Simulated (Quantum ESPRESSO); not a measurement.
## How biaxial strain moves the moments of GdTe

Wanted: the trend of the moments of GdTe with biaxial strain.

Program: Quantum ESPRESSO 7.5. Level of theory: PBE; plane waves with SSSP 1.3 efficiency PBE potentials, no spin-orbit coupling. Results are calculated unless marked as measured.

## Step 1: The structure

The structure is cubic, space group Fm-3m (No. 225). The conventional cell has a = 6.226 Å, b = 6.226 Å, c = 6.226 Å, α = 90.00°, β = 90.00°, γ = 90.00°. Nearest to Gd lie 6 Te at 3.11 Å. Te has 6 Gd at 3.11 Å nearest. Farther neighbours and most contacts between anions are not listed.

The cell comes from Materials Project 2023-11-01, a database of computed structures, and need not be the stable phase.

## Step 2: Biaxial 0.94, ferro +

Lengths in the Cartesian xy plane scale by the factor; z is kept. Atoms keep their fractional places. Seeded atoms are those given a starting moment.

The input, pw.in:

```
&CONTROL
  calculation = 'scf'
  prefix = 'pwscf'
  outdir = './tmp'
  pseudo_dir = './pseudo'
  disk_io = 'nowf'
  tprnfor = .true.
  tstress = .true.
/
&SYSTEM
  ibrav = 0
  celldm(1) = 8
  nat = 2
  ntyp = 2
  ecutwfc = 50
  ecutrho = 400
  nbnd = 22
  occupations = 'smearing'
  smearing = 'fd'
  degauss = 0.00999582
  nspin = 2
  starting_magnetization(1) = 0.3889
  starting_magnetization(2) = 0
/
&ELECTRONS
  conv_thr = 4d-09
  electron_maxstep = 150
  mixing_beta = 0.3
/
ATOMIC_SPECIES
Gd    157.2500 Gd.paw.z_18.atompaw.wentzcovitch.v1.2.upf
Te    127.6000 Te_pbe_v1.uspp.F.UPF
CELL_PARAMETERS alat
   0.0000000000000    0.6912034729129    0.7353228435253
   0.6912034729129    0.0000000000000    0.7353228435253
   0.6912034729129    0.6912034729129    0.0000000000000
ATOMIC_POSITIONS crystal
Gd      0.0000000000    0.0000000000    0.0000000000
Te      0.5000000000    0.5000000000    0.5000000000
K_POINTS automatic
6 6 6 0 0 0
```

The run is started by

```sh
$ OMP_NUM_THREADS=1 mpirun -n 2 pw.x -nk 2 -in pw.in > pw.out
```

The program printed:

```text
Program PWSCF v.7.5 starts

     file Gd.paw.z_18.atompaw.wentzcovitch.v1.2.upf: wavefunction(s)  6S 0P 5D 0D 4F 0F renormalized
     Message from routine setup:
     using ibrav=0 with symmetry is DISCOURAGED, use correct ibrav instead

     K-points division:     npool     =       2
     Subspace diagonalization in iterative solution of the eigenvalue problem:

     bravais-lattice index     =            0
     lattice parameter (alat)  =       8.0000  a.u.
     unit-cell volume          =     359.7409 (a.u.)^3
     number of atoms/cell      =            2
     number of atomic types    =            2
     number of electrons       =        24.00
     number of Kohn-Sham states=           22
     kinetic-energy cutoff     =      50.0000  Ry
     charge density cutoff     =     400.0000  Ry
     scf convergence threshold =      4.0E-09
     mixing beta               =       0.3000
     number of iterations used =            8  plain     mixing
     Exchange-correlation= SLA  PW   PBE  PBE
                           (   1   4   3   4   0   0   0)

     celldm(1)=   8.000000  celldm(2)=   0.000000  celldm(3)=   0.000000
     celldm(4)=   0.000000  celldm(5)=   0.000000  celldm(6)=   0.000000

     crystal axes: (cart. coord. in units of alat)
               a(1) = (   0.000000   0.691203   0.735323 )
               a(2) = (   0.691203   0.000000   0.735323 )
               a(3) = (   0.691203   0.691203   0.000000 )

     reciprocal axes: (cart. coord. in units 2 pi/alat)
               b(1) = ( -0.723376  0.723376  0.679973 )
               b(2) = (  0.723376 -0.723376  0.679973 )
               b(3) = (  0.723376  0.723376 -0.679973 )

     PseudoPot. # 1 for Gd read from file:
     Gd.paw.z_18.atompaw.wentzcovitch.v1.2.upf
     Pseudo is Projector augmented-wave + core cor, Zval = 18.0

     PseudoPot. # 2 for Te read from file:
     Te_pbe_v1.uspp.F.UPF
     Pseudo is Ultrasoft + core correction, Zval =  6.0

     atomic species   valence    mass     pseudopotential
     Gd               18.00   157.25000     Gd( 1.00)
     Te                6.00   127.60000     Te( 1.00)

     Starting magnetic structure
     atomic species   magnetization
     Gd              0.389
     Te              0.000

     16 Sym. Ops., with inversion, found

   Cartesian axes

     site n.     atom                  positions (alat units)
         1        Gd     tau(   1) = (   0.0000000   0.0000000   0.0000000  )
         2        Te     tau(   2) = (   0.6912035   0.6912035   0.7353228  )

     number of k points=    30  Fermi-Dirac smearing, width (Ry)=  0.0100
                       cart. coord. in units 2pi/alat
        k(    1) = (   0.0000000   0.0000000   0.0000000), wk =   0.0046296
        k(    2) = (   0.1205627   0.1205627  -0.1133289), wk =   0.0370370
        k(    3) = (   0.2411253   0.2411253  -0.2266578), wk =   0.0370370
        k(    4) = (  -0.3616880  -0.3616880   0.3399867), wk =   0.0185185
        k(    5) = (   0.2411253  -0.0000000   0.0000000), wk =   0.0185185
        [... 25 further k-points ...]

     Dense  grid:    48561 G-vectors     FFT dimensions: (  54,  54,  50)

     Smooth grid:    17195 G-vectors     FFT dimensions: (  40,  40,  36)

     Generating pointlists ...
     new r_m :   0.2851 (alat units)  2.2810 (a.u.) for type    1
     new r_m :   0.2851 (alat units)  2.2810 (a.u.) for type    2

     Initial potential from superposition of free atoms

     starting charge      23.9946, renormalised to      24.0000
     Starting wfcs are   36 randomized atomic wfcs
     Checking if some PAW data can be deallocated...

     Self-consistent Calculation

     iteration #  1     ecut=    50.00 Ry     beta= 0.30
     Davidson diagonalization with overlap
     ethr =  1.00E-02,  avg # of iterations =  6.0

     total energy              =    -710.29951922 Ry
     estimated scf accuracy    <       0.58287273 Ry

     total magnetization       =     6.04 Bohr mag/cell
     absolute magnetization    =     6.19 Bohr mag/cell

     iteration #  2     ecut=    50.00 Ry     beta= 0.30
     Davidson diagonalization with overlap
     ethr =  2.43E-03,  avg # of iterations =  2.7

     total energy              =    -710.51116546 Ry
     estimated scf accuracy    <       0.80370199 Ry

     total magnetization       =     7.09 Bohr mag/cell
     absolute magnetization    =     7.19 Bohr mag/cell

     [... further iterations left out ...]

     iteration # 19     ecut=    50.00 Ry     beta= 0.30
     Davidson diagonalization with overlap
     ethr =  1.26E-10,  avg # of iterations =  2.0

     total energy              =    -710.68861769 Ry
     estimated scf accuracy    <       0.00000002 Ry

     total magnetization       =     6.82 Bohr mag/cell
     absolute magnetization    =     6.91 Bohr mag/cell

     iteration # 20     ecut=    50.00 Ry     beta= 0.30
     Davidson diagonalization with overlap
     ethr =  6.33E-11,  avg # of iterations =  1.1

     Magnetic moment per site  (integrated on atomic sphere of radius R)
     atom   1 (R=0.285)  charge= 15.5711  magn=  6.7780
     atom   2 (R=0.285)  charge=  3.9636  magn= -0.0358

     End of self-consistent calculation

     [... lines left out ...]
     the Fermi energy is    13.0266 ev

!    total energy              =    -710.68861770 Ry
     estimated scf accuracy    <          1.5E-11 Ry
     smearing contrib. (-TS)   =      -0.00915833 Ry
     internal energy E=F+TS    =    -710.67945937 Ry

     The total energy is F=E-TS. E is the sum of the following terms:
     one-electron contribution =    -112.06380616 Ry
     hartree contribution      =      72.15056374 Ry
     xc contribution           =     -38.32908719 Ry
     ewald contribution        =    -166.90233869 Ry
     one-center paw contrib.   =    -465.53479108 Ry

     total magnetization       =     6.82 Bohr mag/cell
     absolute magnetization    =     6.91 Bohr mag/cell

     convergence has been achieved in  20 iterations

     Forces acting on atoms (cartesian axes, Ry/au):

     atom    1 type  1   force =     0.00000000    0.00000000    0.00000000
     atom    2 type  2   force =     0.00000000    0.00000000   -0.00000000

     Total force =     0.000000     Total SCF correction =     0.000000

     Computing stress (Cartesian axis) and pressure

          total   stress  (Ry/bohr**3)                   (kbar)     P=      113.65
   0.00107485   0.00000000  -0.00000000          158.12        0.00       -0.00
   0.00000000   0.00107485   0.00000000            0.00      158.12        0.00
  -0.00000000  -0.00000000   0.00016800           -0.00       -0.00       24.71

=------------------------------------------------------------------------------=
   JOB DONE.
=------------------------------------------------------------------------------=
```

Elapsed: 74 s, on 2 MPI ranks of Arm Neoverse V2, shared host; peak memory 0.63 GiB; 2.5 min of CPU time.

Spin moment in the atom's sphere by atom:

| atom | spin moment in the atom's sphere (μB) |
| --- | --- |
| Gd1 | 6.78 |
| Te2 | -0.04 |

Read from the output:

| Property | Result |
| --- | --- |
| smearing term TS | 0.1246 eV |
| pressure | 11.36 GPa |
| magnetization | 6.817 μB |
| absolute magnetization | 6.912 μB |
| final state | ferromagnetic |

## Step 3: Biaxial 0.94, antiferro q=(0,0,1/2) +-

The wavevector q is in fractions of the reciprocal vectors of the crystal's primitive cell, as the cells of these inputs are built from it; moments change sign between cells as cos(2π q·R).

The input, pw.in:

```
&CONTROL
  calculation = 'scf'
  prefix = 'pwscf'
  outdir = './tmp'
  pseudo_dir = './pseudo'
  disk_io = 'nowf'
  tprnfor = .true.
  tstress = .true.
/
&SYSTEM
  ibrav = 0
  celldm(1) = 8
  nat = 4
  ntyp = 3
  ecutwfc = 50
  ecutrho = 400
  nbnd = 33
  occupations = 'smearing'
  smearing = 'fd'
  degauss = 0.00999582
  nspin = 2
  starting_magnetization(1) = 0.3889
  starting_magnetization(2) = -0.3889
  starting_magnetization(3) = 0
/
&ELECTRONS
  conv_thr = 8d-09
  electron_maxstep = 150
  mixing_beta = 0.3
/
ATOMIC_SPECIES
Gd1   157.2500 Gd.paw.z_18.atompaw.wentzcovitch.v1.2.upf
Gd2   157.2500 Gd.paw.z_18.atompaw.wentzcovitch.v1.2.upf
Te    127.6000 Te_pbe_v1.uspp.F.UPF
CELL_PARAMETERS alat
   0.0000000000000    0.6912034729129    0.7353228435253
   0.6912034729129    0.0000000000000    0.7353228435253
   1.3824069458281    1.3824069458281    0.0000000000000
ATOMIC_POSITIONS crystal
Gd1     0.0000000000    0.0000000000    0.0000000000
Gd2     0.0000000000    0.0000000000    0.5000000000
Te      0.5000000000    0.5000000000    0.2500000000
Te      0.5000000000    0.5000000000    0.7500000000
K_POINTS automatic
6 6 3 0 0 0
```

The program printed:

```text
     [... lines left out ...]
Program PWSCF v.7.5 starts
     [... lines left out ...]
     number of atoms/cell      =            4
     [... lines left out ...]
     number of electrons       =        48.00
     number of Kohn-Sham states=           33
     kinetic-energy cutoff     =      50.0000  Ry
     charge density cutoff     =     400.0000  Ry
     scf convergence threshold =      8.0E-09
     [... lines left out ...]
      4 Sym. Ops., with inversion, found
     [... lines left out ...]
     number of k points=    34  Fermi-Dirac smearing, width (Ry)=  0.0100
     [... lines left out ...]
     iteration # 30     ecut=    50.00 Ry     beta= 0.30
     [... lines left out ...]
     Magnetic moment per site  (integrated on atomic sphere of radius R)
     atom   1 (R=0.285)  charge= 15.5729  magn=  6.8467
     atom   2 (R=0.285)  charge= 15.5730  magn= -6.8466
     atom   3 (R=0.285)  charge=  3.9632  magn= -0.0000
     atom   4 (R=0.285)  charge=  3.9632  magn= -0.0000
     [... lines left out ...]
     the Fermi energy is    13.0018 ev
!    total energy              =   -1421.38166025 Ry
     estimated scf accuracy    <          7.1E-09 Ry
     smearing contrib. (-TS)   =      -0.01702937 Ry
     [... lines left out ...]
     total magnetization       =     0.00 Bohr mag/cell
     absolute magnetization    =    14.15 Bohr mag/cell
     convergence has been achieved in  30 iterations
     [... lines left out ...]
     Total force =     0.000018     Total SCF correction =     0.000108
     [... lines left out ...]
          total   stress  (Ry/bohr**3)                   (kbar)     P=      112.71
     [... lines left out ...]
```

Run time: 6.4 min. Hardware: 2 MPI ranks; peak memory 1.2 GiB.

Spin moment in the atom's sphere by atom:

| atom | spin moment in the atom's sphere (μB) |
| --- | --- |
| Gd1 | 6.85 |
| Gd2 | -6.85 |
| Te3 | 0.00 |
| Te4 | 0.00 |

Read from the output:

- smearing term TS: 0.2317 eV
- pressure: 11.27 GPa
- magnetization: 0 μB
- absolute magnetization: 14.15 μB
- final state: antiferromagnetic

## Step 4: Biaxial 0.94, no spin polarisation

The input, pw.in:

```
&CONTROL
  calculation = 'scf'
  prefix = 'pwscf'
  outdir = './tmp'
  pseudo_dir = './pseudo'
  disk_io = 'nowf'
  tprnfor = .true.
  tstress = .true.
/
&SYSTEM
  ibrav = 0
  celldm(1) = 8
  nat = 2
  ntyp = 2
  ecutwfc = 50
  ecutrho = 400
  nbnd = 19
  occupations = 'smearing'
  smearing = 'fd'
  degauss = 0.00999582
/
&ELECTRONS
  conv_thr = 4d-09
  electron_maxstep = 150
  mixing_beta = 0.3
/
ATOMIC_SPECIES
Gd    157.2500 Gd.paw.z_18.atompaw.wentzcovitch.v1.2.upf
Te    127.6000 Te_pbe_v1.uspp.F.UPF
CELL_PARAMETERS alat
   0.0000000000000    0.6912034729129    0.7353228435253
   0.6912034729129    0.0000000000000    0.7353228435253
   0.6912034729129    0.6912034729129    0.0000000000000
ATOMIC_POSITIONS crystal
Gd      0.0000000000    0.0000000000    0.0000000000
Te      0.5000000000    0.5000000000    0.5000000000
K_POINTS automatic
6 6 6 0 0 0
```

The program printed:

```text
     [... lines left out ...]
Program PWSCF v.7.5 starts
     [... lines left out ...]
     number of atoms/cell      =            2
     [... lines left out ...]
     number of electrons       =        24.00
     number of Kohn-Sham states=           19
     kinetic-energy cutoff     =      50.0000  Ry
     charge density cutoff     =     400.0000  Ry
     scf convergence threshold =      4.0E-09
     [... lines left out ...]
     16 Sym. Ops., with inversion, found
     [... lines left out ...]
     number of k points=    30  Fermi-Dirac smearing, width (Ry)=  0.0100
     [... lines left out ...]
     iteration # 17     ecut=    50.00 Ry     beta= 0.30
     [... lines left out ...]
     the Fermi energy is    12.2892 ev
!    total energy              =    -710.21653273 Ry
     estimated scf accuracy    <          5.3E-10 Ry
     smearing contrib. (-TS)   =      -0.08734157 Ry
     [... lines left out ...]
     convergence has been achieved in  17 iterations
     [... lines left out ...]
     Total force =     0.000000     Total SCF correction =     0.000000
     [... lines left out ...]
          total   stress  (Ry/bohr**3)                   (kbar)     P=      107.08
     [... lines left out ...]
```

Elapsed: 36 s, on 2 MPI ranks; peak memory 0.57 GiB.

Read from the output:

```yaml
smearing_term_ts: 1.188 eV
pressure: 10.71 GPa
final_state: non-magnetic (no spin polarisation)
```

## Step 5: Biaxial 1.04, no spin polarisation

Edit pw.in of step 4 so:

```diff
@@ -30,5 +30,5 @@
 CELL_PARAMETERS alat
-   0.0000000000000    0.6912034729129    0.7353228435253
-   0.6912034729129    0.0000000000000    0.7353228435253
-   0.6912034729129    0.6912034729129    0.0000000000000
+   0.0000000000000    0.7647357572654    0.7353228435253
+   0.7647357572654    0.0000000000000    0.7353228435253
+   0.7647357572654    0.7647357572654    0.0000000000000
 ATOMIC_POSITIONS crystal
```

The program printed:

```text
     [... lines left out ...]
Program PWSCF v.7.5 starts
     [... lines left out ...]
     number of atoms/cell      =            2
     [... lines left out ...]
     number of electrons       =        24.00
     number of Kohn-Sham states=           19
     kinetic-energy cutoff     =      50.0000  Ry
     charge density cutoff     =     400.0000  Ry
     scf convergence threshold =      4.0E-09
     [... lines left out ...]
     16 Sym. Ops., with inversion, found
     [... lines left out ...]
     number of k points=    30  Fermi-Dirac smearing, width (Ry)=  0.0100
     [... lines left out ...]
     iteration # 22     ecut=    50.00 Ry     beta= 0.30
     [... lines left out ...]
[key lines of the parts left out:]
total energy              =    -710.23999095 Ry
```

Elapsed: 48 s, on 2 MPI ranks; peak memory 0.69 GiB.

Residual by cycle:

cycle, log10 residual and a bar from the least value:
```
        1        1.9 ##############################
        3        1.7 #############################
        5        0.6 #########################
        6        1.0 ##########################
        8        0.4 ########################
       10       -0.6 #####################
       12       -0.1 ######################
       14       -1.9 ################
       16       -3.1 ###########
       17       -3.5 ##########
       19       -5.5 ###
       21       -6.2
```

The run was cut off at its time limit.

After 21 cycles the residual stands at 6.8e-7.

## Step 6: The series

The runs not shown differ from these in the moved quantity alone.

States, by row:

| biaxial | ferro + | antiferro q=(0,0,1/2) +- | no spin polarisation |
| --- | --- | --- | --- |
| 0.94 | ferromagnetic | antiferromagnetic | non-magnetic |
| 0.96 | ferromagnetic | antiferromagnetic | non-magnetic |
| 0.98 | ferromagnetic | antiferromagnetic | non-magnetic |
| 1 | ferromagnetic | antiferromagnetic | non-magnetic |
| 1.02 | ferromagnetic | antiferromagnetic | non-magnetic |
| 1.04 | ferromagnetic | antiferromagnetic | - |
| 1.06 | ferromagnetic | - | - |

Table of largest site moment by biaxial:

| biaxial (factor) | ferro + (μB) | antiferro q=(0,0,1/2) +- (μB) |
| --- | --- | --- |
| 0.9400 | 6.78 | 6.85 |
| 0.9600 | 6.78 | 6.85 |
| 0.9800 | 6.78 | 6.85 |
| 1.0000 | 6.78 | 6.85 |
| 1.0200 | 6.77 | 6.83 |
| 1.0400 | 6.76 | 6.82 |
| 1.0600 | 6.76 | - |

The energy less that of the parallel start by biaxial; values in meV a seeded atom:

| biaxial (factor) | antiferro q=(0,0,1/2) +- | no spin polarisation |
| --- | --- | --- |
| 0.9400 | -30.1 | 6423 |
| 0.9600 | -29.2 | 6431 |
| 0.9800 | -28.0 | 6430 |
| 1.0000 | -26.9 | 6422 |
| 1.0200 | -25.6 | 6408 |
| 1.0400 | -24.0 | - |
| 1.0600 | - | - |

Table of energy over the lowest by biaxial; values in meV an atom:

| biaxial (factor) | ferro + | antiferro q=(0,0,1/2) +- | no spin polarisation |
| --- | --- | --- | --- |
| 0.9400 | 179 | 164 | 3391 |
| 0.9600 | 88.6 | 74.0 | 3304 |
| 0.9800 | 35.8 | 21.8 | 3251 |
| 1.0000 | 13.4 | 0 | 3224 |
| 1.0200 | 15.2 | 2.39 | 3219 |
| 1.0400 | 35.9 | 23.9 | - |
| 1.0600 | 71.4 | - | - |

## Step 7: What came out

```yaml
moment_parallel_start: 6.76 to 6.78 μB
states_met_from_these_starts: antiferromagnetic and ferromagnetic
```

What this shows: The moment of the parallel start goes from 6.78 μB at 0.94 to 6.76 μB at 1.06. The net moment of the cell goes from 6.82 to 6.84 μB. The radius of the spheres follows the nearest distance, so part of the change of the site moments is the spheres'. The largest moment of the start antiferro q=(0,0,1/2) +- lies between 6.82 and 6.85 μB. Dashes mark runs that did not finish or were not started for lack of time. The start antiferro q=(0,0,1/2) +- lies under the parallel one at every finished point, by 24.0 to 30.1 meV a seeded atom. The 4f shell is half filled, so the spin-only picture is fair. Without a U the 4f states are treated as itinerant, which they seldom are. Energies are free energies at an electronic temperature of 1580 K, which lowers moments and differences where the moments are itinerant.

[Logs and program files are shortened in this print: banners, set-up blocks, solver, clock and traceback lines can be left out without a mark of their own.]

[Logs are printed without paths, hosts, clocks, repeated set-up lines and the standing remarks that a program may print on its own settings, such as how far it seeks lower states.]

[Hosts, paths, dates, database ids (printed as entryN), source tags and the programs' standing remarks are cut or masked in the printed files.]

[Where a cell is said to come from a database of computed structures, the database is the Materials Project.]
